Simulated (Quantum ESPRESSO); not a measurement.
## CoTe2 (Mattagamite): parallel and opposed starts

Wanted: the moments of CoTe2 (Mattagamite) and the energy of each order that was tried.

Main program and level: Quantum ESPRESSO 7.5; LDA; plane waves with GBRV 1.5 LDA potentials, no spin-orbit coupling.

Most raw output is cut from this account.

The database entry behind the starting cell is an old determination (1938), so it need not match the best structure at ambient conditions.

**1. The structure**

Symmetry: Pnnm, No. 58, orthorhombic system. The conventional cell has a = 5.301 Å, b = 6.298 Å, c = 3.882 Å, α = 90.00°, β = 90.00°, γ = 90.00°. Nearest to Co lie 6 Te at 2.55 to 2.60 Å. Nearest to Te lie 3 Co at 2.55 to 2.60 Å and 1 Te at 2.92 Å. Farther neighbours and most contacts between anions are not listed.

The cell comes from the Crystallography Open Database.

**2. Run 1 (ferro ++)**

The signs are those of the starting moments on the seeded atoms, the atoms that are given a moment.

Contents of pw.in:

```
&CONTROL
  calculation = 'scf'
  prefix = 'pwscf'
  outdir = './tmp'
  pseudo_dir = './pseudo'
  disk_io = 'nowf'
/
&SYSTEM
  ibrav = 0
  nat = 6
  ntyp = 2
  ecutwfc = 40
  ecutrho = 280
  nbnd = 42
  occupations = 'smearing'
  smearing = 'fd'
  degauss = 0.00367493
  nspin = 2
  starting_magnetization(1) = 0.1765
  starting_magnetization(2) = 0
/
&ELECTRONS
  conv_thr = 1.2d-08
  electron_maxstep = 150
  mixing_beta = 0.3
/
ATOMIC_SPECIES
Co     58.9332 co_lda_v1.2.uspp.F.UPF
Te    127.6000 te_lda_v1.uspp.F.UPF
CELL_PARAMETERS angstrom
   5.3010000000    0.0000000000    0.0000000000
   0.0000000000    6.2980000000    0.0000000000
   0.0000000000    0.0000000000    3.8820000000
ATOMIC_POSITIONS crystal
Co      0.0000000000    0.0000000000    0.0000000000
Co      0.5000000000    0.5000000000    0.5000000000
Te      0.2200000000    0.3600000000    0.0000000000
Te      0.2800000000    0.8600000000    0.5000000000
Te      0.7800000000    0.6400000000    0.0000000000
Te      0.7200000000    0.1400000000    0.5000000000
K_POINTS automatic
6 6 6 0 0 0
```

Run with:

```console
$ OMP_NUM_THREADS=1 mpirun -n 4 pw.x -nk 4 -in pw.in > pw.out
```

It took 2.3 min on 4 MPI ranks of Intel Xeon Platinum 8488C (Sapphire Rapids), shared host; peak memory 0.98 GiB.

Spin moment in the atom's sphere by atom:

```
atom  spin moment in the atom's sphere (μB)
 Co1                                -0.0015
 Co2                                -0.0015
 Te3                                 0.0000
 Te4                                 0.0000
 Te5                                 0.0000
 Te6                                 0.0000
```

Read from the output:

| Item | Value |
| --- | --- |
| smearing term TS | 0.04277 eV |
| magnetization | 0 μB |
| absolute magnetization | 0 μB |
| final state | non-magnetic |

**3. Run 2, typed as antiferro +−**

pw.in, as its differences from that of step 2:

```diff
@@ -10,6 +10,6 @@
   nat = 6
-  ntyp = 2
+  ntyp = 3
   ecutwfc = 40
   ecutrho = 280
-  nbnd = 42
+  nbnd = 39
   occupations = 'smearing'
@@ -19,3 +19,4 @@
   starting_magnetization(1) = 0.1765
-  starting_magnetization(2) = 0
+  starting_magnetization(2) = -0.1765
+  starting_magnetization(3) = 0
 /
@@ -27,3 +28,4 @@
 ATOMIC_SPECIES
-Co     58.9332 co_lda_v1.2.uspp.F.UPF
+Co1    58.9332 co_lda_v1.2.uspp.F.UPF
+Co2    58.9332 co_lda_v1.2.uspp.F.UPF
 Te    127.6000 te_lda_v1.uspp.F.UPF
@@ -34,4 +36,4 @@
 ATOMIC_POSITIONS crystal
-Co      0.0000000000    0.0000000000    0.0000000000
-Co      0.5000000000    0.5000000000    0.5000000000
+Co1     0.0000000000    0.0000000000    0.0000000000
+Co2     0.5000000000    0.5000000000    0.5000000000
 Te      0.2200000000    0.3600000000    0.0000000000
```

Wall time 2.4 min (4 MPI ranks); peak memory 1.1 GiB; 9.6 min of CPU time.

Spin moment in the atom's sphere by atom:

```
atom  spin moment in the atom's sphere (μB)
 Co1                                 0.0036
 Co2                                 0.0038
 Te3                                 0.0000
 Te4                                 0.0000
 Te5                                 0.0000
 Te6                                 0.0000
```

Numbers from this step:

```yaml
smearing_term_ts: 0.04277 eV
magnetization: 0.008 μB
absolute_magnetization: 0.008 μB
final_state: non-magnetic
```

**4. Run 3, typed as no spin polarisation**

pw.in, as its differences from that of step 3:

```diff
@@ -10,3 +10,3 @@
   nat = 6
-  ntyp = 3
+  ntyp = 2
   ecutwfc = 40
@@ -17,6 +17,2 @@
   degauss = 0.00367493
-  nspin = 2
-  starting_magnetization(1) = 0.1765
-  starting_magnetization(2) = -0.1765
-  starting_magnetization(3) = 0
 /
@@ -28,4 +24,3 @@
 ATOMIC_SPECIES
-Co1    58.9332 co_lda_v1.2.uspp.F.UPF
-Co2    58.9332 co_lda_v1.2.uspp.F.UPF
+Co     58.9332 co_lda_v1.2.uspp.F.UPF
 Te    127.6000 te_lda_v1.uspp.F.UPF
@@ -36,4 +31,4 @@
 ATOMIC_POSITIONS crystal
-Co1     0.0000000000    0.0000000000    0.0000000000
-Co2     0.5000000000    0.5000000000    0.5000000000
+Co      0.0000000000    0.0000000000    0.0000000000
+Co      0.5000000000    0.5000000000    0.5000000000
 Te      0.2200000000    0.3600000000    0.0000000000
```

Wall time 55 s (4 MPI ranks); peak memory 0.6 GiB; 3.7 min of CPU time.

Numbers from this step:

| Property | Result |
| --- | --- |
| smearing term TS | 0.04277 eV |
| final state | non-magnetic (no spin polarisation) |

**5. The states side by side**

An order is kept where moments of 0.15 μB or more survive with the typed signs; meshes match where a doubled cell samples the same k points as the first cell.

Orders:

```
               start   final state  typed order kept  energy over the lowest (meV a seeded atom)  largest site moment (μB)  net moment (μB a cell of the first run)  mesh matched  CPU time (s)
            ferro ++  non-magnetic                no                                           0                  0.001464                                 0.002981           yes           542
        antiferro +-  non-magnetic                no                                           0                  0.003753                                 0.007512           yes         573.7
no spin polarisation  non-magnetic                 -                                           0                         0                                        0           yes         219.9
```

**6. Results**

- lowest state found: non-magnetic (from ferro ++, antiferro +- and no spin polarisation)
- largest site moment: 0.00146 μB

**Reading.** The lowest state carries no moment, and no start kept one. Only these 3 starts were compared; other wavevectors, canted and longer-period orders were not.

[Logs and program files are shortened in this print: banners, set-up blocks, solver, clock and traceback lines can be left out without a mark of their own.]

[Logs are printed without paths, hosts, clocks, repeated set-up lines and the standing remarks that a program may print on its own settings, such as how far it seeks lower states.]

[Hosts, paths, dates, database ids (printed as entryN), source tags and the programs' standing remarks are cut or masked in the printed files.]

[Where a cell is said to come from a database of computed structures, the database is the Materials Project.]
